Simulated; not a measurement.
# AlN (F-43m): N_i (4-fold void), q = −2, part 2 of 2

One charge state (−2) of a self-interstitial in AlN (F-43m), run in a cell of 54 host atoms with 1 N put in.

Plane-wave PAW DFT, r2SCAN and PBEsol; relaxation and single points of a defect supercell at fixed charge in a uniform background.

So far: The structure; Geometry, r2SCAN.

### Step 3. Single point

Level of this step: plane-wave PAW DFT, r2SCAN; single point of a charged defect supercell on the structure relaxed with r2SCAN; PAW set soft_1.

The relaxed structure is kept and the sampling changed to a 2×2×2 shifted mesh. This run also reports how far each state near the gap is spread, and the spin density at the nuclei.

The sampling is now a 2×2×2 shifted mesh.

The input, qm2_M1.point/input.yaml:

```yaml
crystal:
  checkpoint: "../qm2_M1.relax.run"
  host: checkpoint
total_charge: -2
basis:
  ecutwfc: 500
  xc_grid: 2
hamiltonian:
  xc: r2scan
  pseudopotentials: { kind: paw, paw: { folder: soft_1 } }
kpoints:
  mp_grid: { grid: [2, 2, 2], shift: [0.5, 0.5, 0.5] }
magnetization:
  spin_polarized: true
  initial_magnetization: 1
  spin_locking: { lock_magnetization: hard }
scf:
  occupations: { method: fermi_dirac, width: 0.01 }
  max_iter: 100
output:
  forces: true
  eigenvalues: true
  charged_corrections:
    epsilon: 4.64
    static_epsilon: 8.51
    defect_position: [0.25, 0.916667, 0.25]
  eigenstates: { localisation: true }
  populations: true
  efg: {}
  band_densities: [{ bands: [v1, v1] }, { bands: [c1, c1] }]
  write_density: true
  write_potential: true
  volumetric_format: npy
checkpoint:
  read: "../qm2_M1.relax.run"
  write: "../qm2_M1.point.run"
  compress: false
  write_wavefunctions: false
  write_every: 100000
```

On the command line:

```
$ dft run input.yaml --threads 4 --pin off --max-ram 7536MiB --backend cpu --events-out ev --progress --plain --runs-dir out
```

Numbers of over 12 decimals in the logs are rounded to 6 here.

Output:

```text
[...]
crystal.checkpoint: the structure is that of <dir>, a `relax` run, at its step 9: its result, under r2scan at a charge of -2 e; 55 atoms read, 0 with a starting moment; crystal.structure_sha256 for this input is
[...]
Crystal: 55 atoms, lattice volume = 563.102 Å³
Basis set: ecut = 500 eV, 14331 PW (Γ), exchange–correlation on 144×144×144 points (8 copies of the dense FFT grid, shifted against one another)
Bands: 167, of which v1, the nominal top of the filled ones, is band 112 counted from 1 (111 counted from 0)
Symmetry: 1 space group operations
[...]
k-points: 4 of 8 (time reversal used)
[...]
Stability of the state it starts from, as read at its close in the collinear treatment: not read, because the mixer in use, unlike msr1, does not test its closes by its own steps (another_mixer); its run was given moments
Starting moments: Σ|m| = 1 μB on 55 of 55 sites; this step starts from the density that it was given
[...]
SCF iter   9: F=-25427.441175 eV  HF=-25427.441175 eV  |F-HF|=1.31e-9  |Δ(HF+E_count)|=   3.25e-8  Δρ=1.67e-6 (↑1.67e-6 ↓1.67e-6)  dr2=4.62e-8  dr2_τ=5.21e-10  dr2_m=3.60e-10  M=1.000 μB ∫|m|=1.149 μB  ethr=4.48e-11  ⟨swp⟩=21.2  Hψ=9477  notcnv=0
SCF 1 converged in 9 iterations: F = -25427.441175 eV  dr2 = 4.62e-8
[...]
this state was not tested for a lower state beside it, because the mixer in use, unlike msr1, does not test its closes by its own steps (another_mixer; see scf.mixing.algorithm and scf.lower_state_search)
SCF converged after 9 iterations
Magnetization: 1.0000 μB (112.0000 up, 111.0000 down)
Absolute magnetization: 1.1512 μB (∫|ρ↑−ρ↓|, with the PAW one-centre terms)
[...]
Per-site moments (μB) at R_I (Å): [(5.639200332510834e-5, 0.742486), (-0.000770112, 0.739801), (0.00230622, 0.744747), [... 52 left out ...]
Free energy (F): -25427.441175 eV
[...]
Internal energy: -25427.441175 eV  (E = F + TS)
E sigma→0 (E₀):  -25427.441175 eV
Fermi energy:    9.564387 (↑ 9.973530, ↓ 9.564385) eV
[...]
--- Forces (eV/Å), atoms counted from 1 ---
  atom   1  Al     0.02229035     0.05501774     0.02040562
  atom   2  N     -0.06045436    -0.06221468    -0.08042230
  atom   3  Al    -0.01353095     0.07619293     0.06961435
  atom   4  N     -0.02767904    -0.00948066     0.00670163
  [... 11 atoms left out ...]
  atom  16  N     -0.07014594    -0.07250954    -0.10501758
  [... 2 atoms left out ...]
  atom  19  Al     0.07589797     0.06955805    -0.03515479
  atom  20  N      0.00759858     0.00819610     0.03609732
  atom  21  Al     0.01944091     0.01206670    -0.02019258
  [... 11 atoms left out ...]
  atom  33  Al     0.07479373    -0.01278711     0.06528138
  atom  34  N     -0.00786233    -0.02130723     0.00519879
  [... 20 atoms left out ...]
  atom  55  N     -0.04955653    -0.05241086    -0.00196893
  max |Σ_I F_I| component: 1.00e-2 eV/Å
--- PAW observables at the nuclei: V_zz in 10²¹ V/m², potentials from the cell's mean, atoms counted from 1 ---
  [... 2 lines on atoms farther from the defect left out ...]
  atom   2  N  V_zz =    -2.434187   η = 0.3252   by run symmetry: allowed
            electrostatic potential = -517.597854 V   contact ρ = 1411.494908 e/Å³   contact ρ_s (e/Å³): all electrons -0.036099, valence -0.035622
  atom   3  Al V_zz =    -3.867393   η = 0.3510   by run symmetry: allowed
[...]
atom   4  N  V_zz =    -2.429421   η = 0.3390   by run symmetry: allowed
[...]
atom  16  N  V_zz =    -0.571540   η = 0.8744   by run symmetry: allowed
[...]
atom  19  Al V_zz =    -3.698048   η = 0.4000   by run symmetry: allowed
[...]
atom  20  N  V_zz =    -0.494651   η = 0.6944   by run symmetry: allowed
[...]
atom  21  Al V_zz =    -3.880261   η = 0.3491   by run symmetry: allowed
[...]
atom  33  Al V_zz =    -3.854437   η = 0.3520   by run symmetry: allowed
[...]
atom  34  N  V_zz =    -2.430139   η = 0.3374   by run symmetry: allowed
[...]
atom  55  N  V_zz =   +10.080135   η = 0.0041   by run symmetry: allowed
[...]
--- Charged-cell corrections in eV (Makov–Payne, q = -2.000 e, ε = 4.640 of the electrons, 8.510 with the ions) ---
[...]
E_corr1          = +2.170906  (monopole, q²α_M/2εL)
  F Makov-Payne    = n/a  (the rows are of the electrons' constant alone; dft place-levels tells what screens the charge)
[...]
--- Band table (eV; the first three rows and the last of 8) ---
[...]
[... further k-points left out ...]
--- Löwdin populations: 55 sites ---
  site symbol       q [e]    m [muB]
     0     Al      1.9128    -0.0002
     1      N      6.0673    -0.0005
     2     Al      1.8941    -0.0110
     3      N      6.0671    -0.0006
  [... 11 atoms left out ...]
    15      N      5.9982     0.1785
  [... 2 atoms left out ...]
    18     Al      1.8936    -0.0103
    19      N      6.0028     0.1698
    20     Al      1.8939    -0.0108
  [... 11 atoms left out ...]
    32     Al      1.8940    -0.0109
    33      N      6.0672    -0.0006
  [... 20 atoms left out ...]
    54      N      5.9902     0.6215
  spilling = 0.008498 (of n_electrons = 223.000000)
--- Band densities, each state counted as filled ---
  window                                       electrons  max residual (eV)  cut levels
  bands: [v1, v1]                    1.000000 + 1.000000             2.1e-4           0
  bands: [c1, c1]                    1.000000 + 1.000000             1.7e-4           0
```

Wall time 1.7 min (4 threads of Intel Xeon Platinum 8259CL at 2.50GHz (Skylake/Cascade Lake), shared host); peak memory 3 GiB; 6.2 min of CPU time.

In the SCF lines HF is the Harris–Foulkes energy and dr2 the Hartree energy of the density residual, in eV; the loop may stop once dr2 is under the threshold and the program's other checks hold. Hψ counts applications of the Hamiltonian.

Under r2SCAN at a 2×2×2 shifted mesh the largest force component on this structure is 0.11 eV/Å, so it isn't at rest in these settings.

From eigenstates.tsv, first k-point; energies on the run's zero. The participation number counts the atoms that a state is spread over, of 55; bands count from 0.

| spin | band | energy (eV) | occupation | participation | largest share on | share |
| --- | --- | --- | --- | --- | --- | --- |
| down | 105 | 6.710 | 1.00 | 13.9 | N34 | 0.14 |
| down | 106 | 6.718 | 1.00 | 13.7 | N20 | 0.19 |
| down | 107 | 6.950 | 1.00 | 14.1 | N24 | 0.15 |
| down | 108 | 6.957 | 1.00 | 15.8 | N40 | 0.13 |
| down | 109 | 8.579 | 1.00 | 4.9 | N55 | 0.42 |
| down | 110 | 8.669 | 1.00 | 5.3 | N55 | 0.39 |
| down | 111 | 10.357 | 0.00 | 4.3 | N55 | 0.44 |
| down | 112 | 11.854 | 0.00 | 45.5 | Al13 | 0.03 |
| down | 113 | 12.006 | 0.00 | 50.5 | Al13 | 0.03 |
| down | 114 | 12.018 | 0.00 | 49.6 | Al13 | 0.03 |
| down | 115 | 12.215 | 0.00 | 51.9 | N48 | 0.03 |
| up | 106 | 6.708 | 1.00 | 13.3 | N4 | 0.13 |
| up | 107 | 6.917 | 1.00 | 12.5 | N24 | 0.17 |
| up | 108 | 6.936 | 1.00 | 16.5 | N40 | 0.13 |
| up | 109 | 8.363 | 1.00 | 5.1 | N55 | 0.40 |
| up | 110 | 8.482 | 1.00 | 5.7 | N55 | 0.37 |
| up | 111 | 8.618 | 1.00 | 4.7 | N55 | 0.38 |
| up | 112 | 11.850 | 0.00 | 45.5 | Al13 | 0.03 |
| up | 113 | 11.963 | 0.00 | 50.2 | Al13 | 0.03 |
| up | 114 | 12.015 | 0.00 | 49.6 | Al13 | 0.03 |
| up | 115 | 12.201 | 0.00 | 51.8 | N48 | 0.03 |
| up | 116 | 12.718 | 0.00 | 48.8 | Al23 | 0.04 |

Under r2SCAN at the first k-point of a 2×2×2 shifted mesh, the highest filled state is spin down, spread over 5 of 55 atoms, and the lowest empty one, 1.69 eV above it, is spin down, spread over 4 of 55 atoms.

Valence electrons by atom (Löwdin), nearest atoms first, with the excess over far atoms of the same element, which can also hold differences between inequivalent host sites (the log counts sites from 0):

| atom | distance from the centre (Å) | electrons | excess |
| --- | --- | --- | --- |
| N55 | 0.01 | 5.990 | -0.078 |
| Al21 | 1.79 | 1.894 | -0.013 |
| Al3 | 1.81 | 1.894 | -0.013 |
| Al33 | 1.81 | 1.894 | -0.013 |
| Al19 | 1.82 | 1.894 | -0.013 |
| N16 | 2.26 | 5.998 | -0.070 |
| N20 | 2.27 | 6.003 | -0.065 |
| N4 | 2.42 | 6.067 | -0.001 |

The largest moments in the atoms' spheres: N55 0.45, N16 0.14, N20 0.13, N10 0.00, N52 0.00, N12 0.00 μB.

Contact couplings A = (2/3) μ0 ge μB gN μN ρs / (2S h), for each element's most abundant magnetic isotope:

| atom | isotope | distance from the centre (Å) | contact spin density (e/Å³) | A (MHz) |
| --- | --- | --- | --- | --- |
| N16 | 14N | 2.26 | 0.986 | 47.2 |
| N20 | 14N | 2.27 | 0.942 | 45.1 |
| N55 | 14N | 0.01 | 0.437 | 20.9 |
| Al3 | 27Al | 1.81 | -0.0770 | -13.3 |
| Al33 | 27Al | 1.81 | -0.0768 | -13.3 |
| Al21 | 27Al | 1.79 | -0.0717 | -12.4 |
| Al19 | 27Al | 1.82 | -0.0678 | -11.7 |
| Al17 | 27Al | 3.59 | 0.0332 | 5.7 |
| Al15 | 27Al | 3.60 | 0.0325 | 5.6 |
| Al37 | 27Al | 3.60 | 0.0314 | 5.4 |

Spin density in the ac plane at fractional y = 0.917, through the centre, with atoms of N within 0.45 Å of it.

Ten even steps from '0' (-0.01 e/Å³) to '9' (0.59 e/Å³), each cell a mean:
```
00000000000000000000000000
00000000000000000000000000
00000000000000000000000000
00000000000000000000000000
00000000000000000000000000
00000000000000000000000000
00000000000000000000000000
00000000000000000000000000
00000000000000000000000000
00000000000000000000000000
00000000000000000000000000
00000000000000000000000000
00000000000000000000000000
00000000000000000000000000
00000000000000000000000000
00001100000000000000000000
00014610000000000000000000
00003966300000000000000000
00000228720000000000000000
00000002320000000000000000
00000000000000000000000000
00000000000000000000000000
00000000000000000000000000
00000000000000000000000000
```
Columns run along a (9.3 Å), rows up along c (9.3 Å). Atoms in or near the plane, at fractional coordinates: N at (0.25, 0.25).

Valence density in the ac plane at fractional y = 0.917, through the centre, with atoms of N within 0.45 Å of it. It is the smooth field of the valence electrons, not physical close to the nuclei.

Ten steps, logarithmic in the rise over the least value, from '0' (0.1 e/Å³) to '9' (3.6 e/Å³), each cell a mean:
```
33321001233321002333321012
23321000123321000123221001
12221100112221000122221000
12222111112222111122222111
22222222222222222222222222
33222223333222223333222233
44322223333322223343222233
44321112333321123343321123
33321001233321012333321012
22321000123321000223321001
12221100112221100122221000
11121111112222111112221111
22111122222222222222222222
32222222233222223333222223
33334443233322223343221223
33456775433321123344321123
33457998643221002333321012
22347999853221000123321001
11235899863221000122221000
11123578863222111122222111
22212356653222222222222222
33221233443222223333222233
43321122222222223333222233
44321112233221123333321123
```
Columns run along a (9.3 Å), rows up along c (9.3 Å). Atoms in or near the plane, at fractional coordinates: N at (0.25, 0.25).

Electrostatic potential energy in the ac plane at fractional y = 0.917, through the centre, with atoms of N within 0.45 Å of it. With pseudopotentials it is smooth inside the atoms' cores, unlike the true potential.

Ten even steps from '0' (-8 eV) to '9' (11 eV), each cell a mean:
```
20157887310268886300368875
65568888765678988765678887
88888888888899988888888888
89999988889999988899999877
67999976568999876678999865
13799973115899862126899741
00379973000489861001689840
00158985100168873000378862
31257887410257886310368886
76678888765568888755578888
88888888888888888888889999
89999887889999887889999988
78999864468999875578999987
24799851015899862126899974
00379961111589861001699972
00157564120279973000379974
31142002310268986310368987
75564000265578988765578888
98888200078889988888888888
89999830179999988899999888
68999975468999875578999866
24799851115899862026899751
00479861110589861001689840
00158873010278873000378862
```
Columns run along a (9.3 Å; values clipped at the 3rd and 97th percentile), rows up along c (9.3 Å). Atoms in or near the plane, at fractional coordinates: N at (0.25, 0.25).

### Step 4. Single point, PBEsol

PBEsol on the same structure is run to see how far the result rests on the functional, though not on the errors that semilocal functionals share.

The input, qm2_M1.pbesol/input.yaml:

```yaml
crystal:
  checkpoint: "../qm2_M1.relax.run"
  host: checkpoint
total_charge: -2
basis:
  ecutwfc: 420
  xc_grid: 2
hamiltonian:
  xc: pbesol
  pseudopotentials: { kind: paw, paw: { folder: soft_1 }, xc_functional: pbe }
kpoints:
  mp_grid: { grid: [2, 2, 2], shift: [0.5, 0.5, 0.5] }
magnetization:
  spin_polarized: true
  initial_magnetization: 1
  spin_locking: { lock_magnetization: hard }
scf:
  occupations: { method: fermi_dirac, width: 0.01 }
  max_iter: 100
output:
  forces: true
  eigenvalues: true
  charged_corrections:
    epsilon: 4.64
    static_epsilon: 8.51
    defect_position: [0.25, 0.916667, 0.25]
checkpoint:
  write: "../qm2_M1.pbesol.run"
  compress: false
  write_wavefunctions: false
  write_every: 100000
```

Output:

```text
[...]
Crystal: 55 atoms, lattice volume = 563.102 Å³
Basis set: ecut = 420 eV, 10969 PW (Γ), exchange–correlation on 128×128×128 points (8 copies of the dense FFT grid, shifted against one another)
Bands: 167, of which v1, the nominal top of the filled ones, is band 112 counted from 1 (111 counted from 0)
Symmetry: 1 space group operations
[...]
k-points: 4 of 8 (time reversal used)
[...]
Starting moments: Σ|m| = 1 μB on 1 of 55 sites
[...]
SCF iter   1: F=—  HF=-24846.599477 eV  |F-HF|=—  |Δ(HF+E_count)|=         —  Δρ=6.27e-2 (↑6.20e-2 ↓6.27e-2)  dr2=1.07e2  dr2_m=3.05e-1  M=1.000 μB ∫|m|=1.069 μB  β_m=0.30  ethr=3.10e-3  ⟨swp⟩=5.5  Hψ=5444  notcnv=0  defer=231
[...]
--- Forces (eV/Å), atoms counted from 1 ---
  atom   1  Al    -0.03942778     0.02129269    -0.04449839
  atom   2  N     -0.06090379     0.04505356    -0.07637761
  atom   3  Al     0.13073704    -0.07342409    -0.03684566
  atom   4  N     -0.13004353    -0.00732471     0.00493998
  [... 11 atoms left out ...]
  atom  16  N     -0.06697192    -0.06929319     0.04873381
  [... 2 atoms left out ...]
  atom  19  Al    -0.07206435    -0.07815997     0.06853496
  atom  20  N      0.00656076     0.00699267    -0.10984429
  atom  21  Al     0.16447069     0.15742150     0.08751279
  [... 11 atoms left out ...]
  atom  33  Al    -0.07473246     0.13148823    -0.04107256
  atom  34  N     -0.00575913    -0.12395206     0.00339305
  [... 20 atoms left out ...]
  atom  55  N     -0.04763342    -0.05045893    -0.00907422
  max |Σ_I F_I| component: 5.09e-6 eV/Å
[...]
E_corr1          = +2.170906  (monopole, q²α_M/2εL)
[...]
--- Band table (eV; the first three rows and the last of 8) ---
[...]
[... further k-points left out ...]
[key lines of the parts left out:]
SCF converged after 11 iterations
Magnetization: 1.0000 μB (112.0000 up, 111.0000 down)
Free energy (F): -24813.446031 eV
Fermi energy:    9.317650 (↑ 9.800871, ↓ 9.288017) eV
```

Elapsed: 44 s, on 4 threads; peak memory 2.2 GiB; 2.8 min of CPU time.

Under PBEsol at a 2×2×2 shifted mesh the largest force component on this structure is 0.16 eV/Å, so it isn't at rest in these settings. Filled and empty levels lie 0.85 eV apart.

The largest moments in the atoms' spheres: N55 0.40, N16 0.14, N20 0.13, N10 0.00, N12 0.00, N52 0.00 μB.

From the caveats of place-levels on the r2SCAN run of this state at a 2×2×2 shifted mesh, each cut to its opening words:

- charge −2 (1 μB): it parts from the run at its places by a charge that spreads by about 1.4 Å along one vector (1.3 Å or more is wide), by its potential at epsilon 4.64, taken [...]
- charge −2 (1 μB): its alignment with the host at atomic sites is doubtful: the mean over the far sites moves by +0.0934 eV from their farther parts to their nearer, more than [...]
- charge −2 (1 μB): its displacements don't fall off away from the defect: farther atoms stand 0.011 Å off the host's places
- charge −2 (1 μB): flagged: stability check not made

### Step 5. What came out

```json
{
  "charge": "−2",
  "total moment": "1.00 μB, locked in the input",
  "energy gained in the first finished relaxation of this state as set up": "5.17 eV, from the start as set up",
  "largest displacement from the places given at the start (r2SCAN)": "0.24 Å",
  "neighbours of N55 (r2SCAN)": "Al 1.80, Al 1.81, Al 1.81, Al 1.81, N 2.26, N 2.27 Å",
  "highest filled state at the first k-point": "spin down, spread over 5 of 55 atoms",
  "lowest empty state at the first k-point": "1.69 eV above it, spin down, spread over 4 of 55 atoms",
  "largest moment in an atom's sphere": "0.40 μB on N55",
  "largest contact hyperfine coupling": "47 MHz (14N, N16)"
}
```

**Reading.** At charge −2 the cell relaxes by 5.17 eV from its start (a figure that depends in part on that start) in its first finished relaxation; after the last one (r2SCAN) atoms stand up to 0.24 Å from the places given at the start; at the first k-point the highest filled state is spread over 5 of 55 atoms and the lowest empty one lies 1.69 eV above it. place-levels (r2SCAN) holds charge −2 at 1 μB, and puts (−1/−2) at 4.05 eV and (−2/−3) at 4.34 eV (with band filling) above the valence top, with a gap of 3.92 eV. The energy fell by 5.166 eV from the randomly displaced start; against the sites as typed, N4 ends farthest off, by 0.24 Å, once the mean shift is taken out. Under r2SCAN at a 2×2×2 shifted mesh the largest force component on this structure is 0.11 eV/Å, so it isn't at rest in these settings. Against a neutral run at the same places, place-levels reads the difference in charge as wide (1.42 Å where it is widest against the cell, wide from 1.31 Å); the carrier so read can be that of either run. Limits: r2SCAN makes the gap too small and tends to spread out bound carriers; force components of up to 0.11 eV/Å remain in a run at the final settings.

[Logs are printed without paths, hosts, clocks, repeated set-up lines and the standing remarks that a program may print on its own settings, such as how far it seeks lower states.]

[Hosts, paths, dates, database ids (printed as entryN), source tags and the programs' standing remarks are cut or masked in the printed files.]

[A defect's name tells the site on which it was built; relaxed atoms can leave that site.]

[For some hosts the program warned that the k-mesh of the response run may be too coarse for force constants and the static dielectric constant; such warnings are not shown here.]
